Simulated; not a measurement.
# Cost against accuracy in the optics of TaC

Aim: to see which settings the spectrum of TaC depends on, and what each costs. The cell comes from an older database entry, whose edges can differ from later determinations, mostly by under a per cent.

Calculated with an electronic-structure code; DFT, PBE, plane-wave PAW, default files, scalar-relativistic, independent-particle optical response without local fields.

The database entry behind the starting cell differs from later determinations by our own check (0.1 to 0.3 % short, probably kX units), so it need not match the best structure at ambient conditions.

### 1. Starting point

The structure is cubic, space group Fm-3m (No. 225). Conventional cell: a = 4.446 Å, b = 4.446 Å, c = 4.446 Å, α = 90.00°, β = 90.00°, γ = 90.00°. Ta has 6 C at 2.22 Å nearest. Nearest to C lie 6 Ta at 2.22 Å. Farther neighbours are not listed.

Structure file:

```cif
data_structure
_symmetry_space_group_name_H-M 'P 1'
_symmetry_Int_Tables_number 1
_cell_length_a 3.1438
_cell_length_b 3.1438
_cell_length_c 3.1438
_cell_angle_alpha 60.000
_cell_angle_beta 60.000
_cell_angle_gamma 60.000
_cell_volume 21.97
loop_
_atom_site_label
_atom_site_type_symbol
_atom_site_fract_x
_atom_site_fract_y
_atom_site_fract_z
_atom_site_occupancy
Ta1 Ta 0.00000 0.00000 0.00000 1
C2 C 0.50000 0.50000 0.50000 1
```

### 2. Spectrum

The spectrum is a sum over vertical transitions between filled and empty bands at the fixed density, so many empty bands are needed.

File input.yaml:

```yaml
crystal:
  lattice:
    - [0.0, 2.223, 2.223]
    - [2.223, 0.0, 2.223]
    - [2.223, 2.223, 0.0]
  atoms:
    - { symbol: Ta, position: [0.0, 0.0, 0.0] }
    - { symbol: C, position: [0.5, 0.5, 0.5] }
kpoints:
  mp_grid: { grid: [11, 11, 11] }
scf:
  occupations: { method: fermi_dirac, width: 0.1 }
hamiltonian:
  xc: pbe
  pseudopotentials: { kind: paw }
output:
  optics:
    e_range: [0, 20]
    de: 0.05
    sigma: 0.1
    drude_damping: 0.2
    nscf_kmesh: { grid: [15, 15, 15] }
    bands: auto
```

Command:

```console
dft run input.yaml --threads 2 --pin off --max-ram 5120MiB --backend cpu --events-out ev --progress --plain --runs-dir out
```

Numbers of over 12 decimals in the logs are rounded to 6 here.

What it wrote:

```text
[...]
Crystal: 2 atoms, lattice volume = 21.971 Å³
Basis set: ecut = 420 eV, 411 PW (Γ)
Bands: 13, of which v1, the nominal top of the filled ones, is band 9 counted from 1 (8 counted from 0)
[...]
Space group: Fm-3m (ITA 225), of the structure as read, at distance tolerance 2.8e-5 Å
k-points: 56 of 1331
[...]
SCF 1 converged in 8 iterations: F = -10184.386447 eV  dr2 = 8.03e-13
[...]
SCF converged after 8 iterations
Free energy (F): -10184.386447 eV
[...]
Fermi energy:    20.211594 eV
[...]
(head of the table of spectra)
# intraband_term = drude
# n_periodic_directions = 3
# eps1_interband_at_0(xx yy zz xy xz yz) = 43.328726 43.328726 43.328726 -0.000000 -0.000000 -0.000000
# eps1_interband_at_0_completed(xx yy zz) = 43.334967 43.334967 43.334967
# k_sum = mesh_cells
# eps2_relative_error = 0.0044
# drude_weight_relative_error = 0.0034
# eps1_interband_at_0_relative_error = 0.0037
# f_sum_interband_n_eff(xx yy zz) = 15.432626 15.432626 15.432626
# f_sum_interband_n_eff_momentum_only(xx yy zz) = 12.640993 12.640993 12.640993
# fermi_ev = 20.163210
# fermi_mp_grid = 15 15 15
# fermi_mp_shift = 0 0 0
# occupation_method = fermi_dirac
# smearing_width_ev = 1e-1
# drude_damping_ev = 2e-1
# drude_plasma_energy_squared_ev2(xx yy zz xy xz yz) = 68.671446 68.671446 68.671446 -0.000000 -0.000000 0.000000
# drude_plasma_energy_ev(xx yy zz) = 8.286824 8.286824 8.286824
# f_sum_intraband_n_eff(xx yy zz) = 1.094233 1.094233 1.094233
# f_sum_n_eff(xx yy zz) = 16.526859 16.526859 16.526859 of n_electrons = 17.000000
```

The job ended after 18 s (2 threads of Arm Neoverse V2, shared host; peak memory 0.77 GiB; 34 s of CPU time).

Read-outs, printed or worked out from the files:

* main peak of the optical conductivity above 1 eV, first axis: 8.855 eV
* Drude plasma energy, first axis: 8.287 eV
* bands summed: 41
* spectra valid up to: 56.0356 eV
* program's estimate of the k-sum error in Im epsilon: 0.44 %
* electrons in the f-sum: 16.53

The Im ε, any direction has structure finer than the step of the table below, so its rows give means over 0.5 eV, whole bins alone (the curve runs from 0.3 to 20 eV). Peaks (eV: height): 4.75: 18.7, 8.85: 12.5, 11.70: 6.72.

Table of Im ε, any direction by photon energy; means over each step:

```tsv
photon energy (eV)	Im ε, any direction
1.0	25.6
1.5	14.3
2.0	10.3
2.5	6.71
3.0	6.45
3.5	7.20
4.0	9.52
4.5	16.4
5.0	16.2
5.5	12.2
6.0	10.4
6.5	9.18
7.0	10.2
7.5	8.17
8.0	6.46
8.5	7.25
9.0	9.12
9.5	4.23
10.0	5.49
10.5	4.97
11.0	3.77
11.5	5.09
12.0	5.50
12.5	4.56
13.0	3.30
13.5	2.75
14.0	2.06
14.5	2.11
15.0	1.99
15.5	1.34
16.0	0.935
16.5	0.875
17.0	0.907
17.5	1.03
18.0	1.33
18.5	1.39
19.0	1.08
19.5	0.989
```

### 3. Strain, x +3.0 %

How does the response follow a deformation of the cell?

Changes to input.yaml since step 2:

```diff
@@ -3,4 +3,4 @@
     - [0.0, 2.223, 2.223]
-    - [2.223, 0.0, 2.223]
-    - [2.223, 2.223, 0.0]
+    - [2.28969, 0.0, 2.223]
+    - [2.28969, 2.223, 0.0]
   atoms:
```

What it wrote:

```text
[...]
Crystal: 2 atoms, lattice volume = 22.630 Å³
Basis set: ecut = 420 eV, 443 PW (Γ)
Bands: 13, of which v1, the nominal top of the filled ones, is band 9 counted from 1 (8 counted from 0)
[...]
k-points: 126 of 1331
[...]
SCF 1 converged in 8 iterations: F = -10184.371862 eV  dr2 = 7.45e-13
[...]
SCF converged after 8 iterations
Free energy (F): -10184.371862 eV
[...]
Fermi energy:    19.547274 eV
[...]
(head of the table of spectra)
# intraband_term = drude
# n_periodic_directions = 3
[...]
# eps1_interband_at_0_completed(xx yy zz) = 43.086305 45.681996 45.681996
# k_sum = mesh_cells
# eps2_relative_error = 0.0033
# drude_weight_relative_error = 0.0071
# eps1_interband_at_0_relative_error = 0.0037
# f_sum_interband_n_eff(xx yy zz) = 15.445103 15.402861 15.402861
# f_sum_interband_n_eff_momentum_only(xx yy zz) = 12.667845 12.648570 12.648570
# fermi_ev = 19.528837
# fermi_mp_grid = 15 15 15
# fermi_mp_shift = 0 0 0
# occupation_method = fermi_dirac
# smearing_width_ev = 1e-1
# drude_damping_ev = 2e-1
[...]
# drude_plasma_energy_ev(xx yy zz) = 7.989293 8.177169 8.177169
# f_sum_intraband_n_eff(xx yy zz) = 1.047581 1.097430 1.097430
# f_sum_n_eff(xx yy zz) = 16.492684 16.500292 16.500292 of n_electrons = 17.000000
```

It took 60 s on 2 threads; peak memory 1.2 GiB.

Numbers from this step:

```
main peak of the optical conductivity above 1 eV, first axis : 4.479 eV
Drude plasma energy, first axis                              : 7.989 eV
spectra valid up to                                          : 54.8224 eV
program's estimate of the k-sum error in Im epsilon          : 0.33 %
electrons in the f-sum                                       : 16.49
```

The atoms keep their fractional positions in the strained cell; they aren't relaxed.

The conductivity's main peak above 1 eV, at 8.86 eV before, now lies at 4.48 eV and the Drude plasma energy along the first axis goes from 8.29 to 7.99 eV, at 3.4 times the base run's time.

### 4. Settings drawn wide

A setting or two is moved away from the usual value to see whether the spectrum cares.

Changes to input.yaml since step 3:

```diff
@@ -3,4 +3,4 @@
     - [0.0, 2.223, 2.223]
-    - [2.28969, 0.0, 2.223]
-    - [2.28969, 2.223, 0.0]
+    - [2.223, 0.0, 2.223]
+    - [2.223, 2.223, 0.0]
   atoms:
@@ -23 +23,2 @@
     bands: auto
+accuracy: low
```

What it wrote:

```text
[...]
Crystal: 2 atoms, lattice volume = 21.971 Å³
Basis set: ecut = 420 eV, 411 PW (Γ)
Bands: 13, of which v1, the nominal top of the filled ones, is band 9 counted from 1 (8 counted from 0)
Symmetry: 48 space group operations
[...]
k-points: 56 of 1331
[...]
SCF iter   1: F=—  HF=-10184.386630 eV  |F-HF|=—  |Δ(HF+E_count)|=         —  Δρ=1.58e-3  dr2=2.13e-4  ethr=1.77e-3  ⟨swp⟩=5.6  Hψ=8649  notcnv=0  defer=44
automatic band count: the SCF goes on with 17 bands, as 13 were too few: the levels above may hold too much charge
[...]
SCF iter   2: F=—  HF=-10184.386368 eV  |F-HF|=—  |Δ(HF+E_count)|=   2.62e-4  Δρ=1.07e-3  dr2=1.46e-4  ethr=1.25e-6  ⟨swp⟩=2.1  Hψ=1705  notcnv=0  defer=46
[...]
SCF iter   8: F=-10184.386447 eV  HF=-10184.386447 eV  |F-HF|=3.64e-12  |Δ(HF+E_count)|=  1.82e-11  Δρ=9.72e-8  dr2=8.03e-13  ethr=1.00e-12  ⟨swp⟩=5.7  Hψ=2602  notcnv=0
SCF 1 converged in 8 iterations: F = -10184.386447 eV  dr2 = 8.03e-13
[...]
NSCF: frozen V_eff on 120 k-points
output.optics: what the bands over the 41 summed would add to eps1, eps2 and the energy-loss function is held between a lower and an upper bound (3 Lanczos steps). eps1, eps2 and their loss function (loss_summed_bands) are given on every row as the summed bands alone make them. Along an axis, on a row where the two bounds hold the loss function to about 1 % of the greater of itself and 0.5 % of |1/eps|, its cell (loss_completed) is given, with the completed eps1 and eps2 that it is formed of (a cell that is left empty reads nan in the table and null in the record). The two bounds hold it so along every axis on all 400 rows up to 20.000 eV. [rest of the remark cut]
SCF converged after 8 iterations
Free energy (F): -10184.386447 eV
[...]
Internal energy: -10184.365376 eV  (E = F + TS)
E sigma→0 (E₀):  -10184.375912 eV
Entropy (-TS):   -0.021071 eV (-10.535 meV/atom)
Fermi energy:    20.211594 eV
[...]
--- Band table (eV; the first three rows and the last of 56) ---
  k-point 0: bands = [... 5 lower, 18.8193, 18.8193, 18.8193, 19.6556, 19.6556, 19.6556, 20.8328, 20.8328, ... 4 higher]
  k-point 1: bands = [... 5 lower, 17.7570, 18.1814, 18.1814, 19.3351, 19.3351, 20.2373, 22.2549, 22.2549, ... 4 higher]
  k-point 2: bands = [... 5 lower, 16.1401, 16.8647, 16.8647, 19.9085, 19.9085, 20.7723, 24.3398, 24.3398, ... 4 higher]
  k-point 55: bands = [... 5 lower, 14.4617, 15.1547, 15.4214, 21.2537, 22.1801, 24.3125, 25.4816, 26.6998, ... 4 higher]
```

Wall time 18 s (2 threads); peak memory 0.77 GiB; 34 s of CPU time.

The run finished with changed settings (accuracy = "low"); it serves as a test.

The conductivity's main peak above 1 eV stays at 8.86 eV and the Drude plasma energy along the first axis stays at 8.29 eV, at about the same cost.

The Im ε, sound run = this run has structure finer than the step of the table below, so its rows give means over 0.5 eV, whole bins alone (the curve runs from 0.3 to 20 eV). Peaks (eV: height): 4.75: 18.7, 8.85: 12.5, 11.70: 6.72.

The runs together. Table of Im ε, sound run = this run by photon energy; means over each step:

(Unchanged from step 2.)

### 5. Another setting tried

In this try the input is made faulty on purpose, to show what that does.

Changes to input.yaml since step 4:

```diff
@@ -12,2 +12,3 @@
   occupations: { method: fermi_dirac, width: 0.1 }
+  max_iter: 60
 hamiltonian:
@@ -23,2 +24,3 @@
     bands: auto
-accuracy: low
+basis:
+  ecutwfc: 120
```

What it wrote:

```text
Warning: basis.ecutwfc = 120 eV is below the records' recommended 420 eV, and the density's cutoff is lower with it unless basis.ecutrho_ratio is high enough to keep the records' density cutoff: compare with a run at a higher cutoff
Warning: basis.ecutrho_ratio 4 (ecutrho = 480 eV, dense FFT grid 12×12×12): the grid does not resolve the core-correction charge of C (measure 0.38 e/Å^2.5), Ta (0.21); warned from 0.08. The energy and each atom's force then go with where the atoms sit on the grid: [figures from the program's tests cut] If this deck is also warned that a cutoff or its ratio is below what is recommended, mend that before anything belo [...]
[...]
Crystal: 2 atoms, lattice volume = 21.971 Å³
Basis set: ecut = 120 eV, 59 PW (Γ)
Bands: 13, of which v1, the nominal top of the filled ones, is band 9 counted from 1 (8 counted from 0)
[... 1 set-up line left out ...]
[...]
k-points: 56 of 1331
[...]
SCF iter   1: F=—  HF=-10157.403396 eV  |F-HF|=—  |Δ(HF+E_count)|=         —  Δρ=2.10e-1  dr2=5.72e0  ethr=1.77e-3  ⟨swp⟩=4.1  Hψ=3539  notcnv=0
[...]
SCF iter   8: F=-10154.102776 eV  HF=-10154.102776 eV  |F-HF|=1.82e-12  |Δ(HF+E_count)|=  1.82e-11  Δρ=1.98e-8  dr2=4.80e-14  ethr=1.00e-12  ⟨swp⟩=2.0  Hψ=1440  notcnv=0
SCF 1 converged in 8 iterations: F = -10154.102776 eV  dr2 = 4.80e-14
[...]
SCF converged after 8 iterations
Free energy (F): -10154.102776 eV
[...]
Internal energy: -10154.075776 eV  (E = F + TS)
E sigma→0 (E₀):  -10154.089276 eV
Entropy (-TS):   -0.027000 eV (-13.500 meV/atom)
Fermi energy:    21.284897 eV
[...]
--- Band table (eV; the first three rows and the last of 56) ---
  k-point 0: bands = [... 5 lower, 19.4482, 19.4482, 19.4482, 21.8079, 21.8079, 21.8079, 22.2257, 22.2257]
  k-point 1: bands = [... 5 lower, 18.6062, 19.0424, 19.0424, 20.0932, 20.0932, 21.4091, 24.0259, 24.0259]
  k-point 2: bands = [... 5 lower, 16.9050, 17.7320, 17.7320, 20.6605, 20.6605, 21.5481, 26.3063, 26.3063]
  k-point 55: bands = [... 5 lower, 15.3573, 16.6262, 16.7767, 22.7931, 23.7269, 25.1164, 26.5065, 28.2573]
```

Elapsed: 12 s, on 2 threads; peak memory 0.65 GiB; 23 s of CPU time.

The run finished. A setting was moved off its sound value on purpose, so it serves as a test and not as the result.

The fault put into the input: a cutoff far too low (basis = {"ecutwfc": 120}).

The cure is to go back to the base run's input.

The conductivity's main peak above 1 eV, at 8.86 eV before, now lies at 7.24 eV and the Drude plasma energy along the first axis goes from 8.29 to 8.57 eV, in 70 % of the base run's time.

The Im ε has structure finer than the step of the table below, so its rows give means over 1 eV, whole bins alone (the curve runs from 0.3 to 20 eV). Peaks (eV: height): sound run 4.8: 18.7, 8.8: 12.5, 11.7: 6.72; this run 4.0: 18.9, 7.2: 13.0, 9.1: 9.96.

The runs together. Im ε against photon energy; means over each step:

```tsv
photon energy (eV)	sound run	this run
1	34.9	38.4
2	10.1	8.74
3	6.55	9.29
4	10.3	15.9
5	15.9	15.8
6	10.4	11.9
7	9.70	11.4
8	6.64	7.97
9	7.61	7.35
10	5.10	3.16
11	4.08	3.45
12	5.53	2.90
13	3.43	2.61
14	2.19	1.88
15	1.89	1.39
16	0.985	1.29
17	0.920	1.18
18	1.27	0.804
19	1.13	0.955
```

### 6. Settings drawn wide

A run with unusual but legal settings.

Changes to input.yaml since step 5:

```diff
@@ -12,3 +12,3 @@
   occupations: { method: fermi_dirac, width: 0.1 }
-  max_iter: 60
+  algorithm: direct_min
 hamiltonian:
@@ -24,3 +24,2 @@
     bands: auto
-basis:
-  ecutwfc: 120
+accuracy: medium
```

What it wrote:

```text
[...]
Crystal: 2 atoms, lattice volume = 21.971 Å³
Basis set: ecut = 420 eV, 411 PW (Γ)
Bands: 13, of which v1, the nominal top of the filled ones, is band 9 counted from 1 (8 counted from 0)
[...]
k-points: 56 of 1331
[...]
SCF 1 converged in 5 iterations: F = -10184.386447 eV  dr2 = 1.25e-13
[...]
SCF converged after 5 iterations
[...]
Free energy (F): -10184.386447 eV
[...]
Fermi energy:    20.211594 eV
[...]
(head of the table of spectra)
# intraband_term = drude
# n_periodic_directions = 3
[...]
# eps1_interband_at_0_completed(xx yy zz) = 43.334964 43.334964 43.334964
# k_sum = mesh_cells
# eps2_relative_error = 0.0044
# drude_weight_relative_error = 0.0034
# eps1_interband_at_0_relative_error = 0.0037
# f_sum_interband_n_eff(xx yy zz) = 15.432626 15.432626 15.432626
# f_sum_interband_n_eff_momentum_only(xx yy zz) = 12.640993 12.640993 12.640993
# fermi_ev = 20.163210
# fermi_mp_grid = 15 15 15
# fermi_mp_shift = 0 0 0
# occupation_method = fermi_dirac
# smearing_width_ev = 1e-1
# drude_damping_ev = 2e-1
[...]
# drude_plasma_energy_ev(xx yy zz) = 8.286824 8.286824 8.286824
# f_sum_intraband_n_eff(xx yy zz) = 1.094233 1.094233 1.094233
# f_sum_n_eff(xx yy zz) = 16.526859 16.526859 16.526859 of n_electrons = 17.000000
```

The job ended after 19 s (2 threads; peak memory 0.77 GiB).

Read-outs, printed or worked out from the files:

| Quantity | Value |
| --- | --- |
| main peak of the optical conductivity above 1 eV, first axis | 8.855 eV |
| Drude plasma energy, first axis | 8.287 eV |
| spectra valid up to | 56.0356 eV |
| program's estimate of the k-sum error in Im epsilon | 0.44 % |
| electrons in the f-sum | 16.53 |

The Im ε has structure finer than the step of the table below, so its rows give means over 0.5 eV, whole bins alone (the curve runs from 0.3 to 20 eV). Peaks (eV: height): base run 4.75: 18.7, 8.85: 12.5, 11.70: 6.72; settings drawn wide 4.75: 18.7, 8.85: 12.5, 11.70: 6.72.

The runs together. Table of Im ε by photon energy; means over each step:

```tsv
photon energy (eV)	base run	settings drawn wide
1.0	25.6	25.6
1.5	14.3	14.3
2.0	10.3	10.3
2.5	6.71	6.71
3.0	6.45	6.45
3.5	7.20	7.20
4.0	9.52	9.52
4.5	16.4	16.4
5.0	16.2	16.2
5.5	12.2	12.2
6.0	10.4	10.4
6.5	9.18	9.18
7.0	10.2	10.2
7.5	8.17	8.17
8.0	6.46	6.46
8.5	7.25	7.25
9.0	9.12	9.12
9.5	4.23	4.23
10.0	5.49	5.49
10.5	4.97	4.97
11.0	3.77	3.77
11.5	5.09	5.09
12.0	5.50	5.50
12.5	4.56	4.56
13.0	3.30	3.30
13.5	2.75	2.75
14.0	2.06	2.06
14.5	2.11	2.11
15.0	1.99	1.99
15.5	1.34	1.34
16.0	0.935	0.935
16.5	0.875	0.875
17.0	0.907	0.907
17.5	1.03	1.03
18.0	1.33	1.33
18.5	1.39	1.39
19.0	1.08	1.08
19.5	0.989	0.989
```

The conductivity's main peak above 1 eV stays at 8.86 eV and the Drude plasma energy along the first axis stays at 8.29 eV, at about the same cost.

### 7. Cost and result

Missteps, static runs and runs along another axis are left out of this table.

Times are for 2 threads of Arm Neoverse V2, shared host. Results by setting:

```tsv
no.	run	main peak of the optical conductivity above 1 eV, first axis (eV)	Drude plasma energy, first axis (eV)	time	memory (GiB)
1	spectrum	8.855	8.287	18 s	0.77
2	strain, x +3.0 %	4.479	7.989	60 s	1.2
3	settings drawn wide	8.855	8.287	19 s	0.77
```

### 8. Outcome

* main peak of the optical conductivity above 1 eV, first axis: 8.86 eV
* Drude plasma energy, first axis: 8.29 eV

The Drude plasma energy along the first axis, missteps apart, moves most in “strain, x +3.0 %” (-4 %). It changes by under 1 % in “settings drawn wide”. Along x the bare Drude plasma energy is 8.3 eV; Re ε first rises through zero at 2.61 eV, far lower, because interband transitions screen the carriers. Im ε is 6.4 there, so the loss peak at that energy is weak. In the base run ε includes the program's bounded estimate of what the bands above those summed add. The carriers' damping of 0.2 eV is typed, not computed; at 0.8 eV the carriers give 73 % of Im ε along the first axis; the rest comes from the sum over bands, which at low energy also holds close bands and the noise of the mesh. Spin-orbit coupling is left out although heavy atoms are present. The Fermi-Dirac width of 0.1 eV acts as an electron temperature of 1200 K in the carriers' term.

[Logs are printed without paths, hosts, clocks, repeated set-up lines and the standing remarks that a program may print on its own settings, such as how far it seeks lower states.]

[Hosts, paths, dates, database ids (printed as entryN), source tags and the programs' standing remarks are cut or masked in the printed files.]
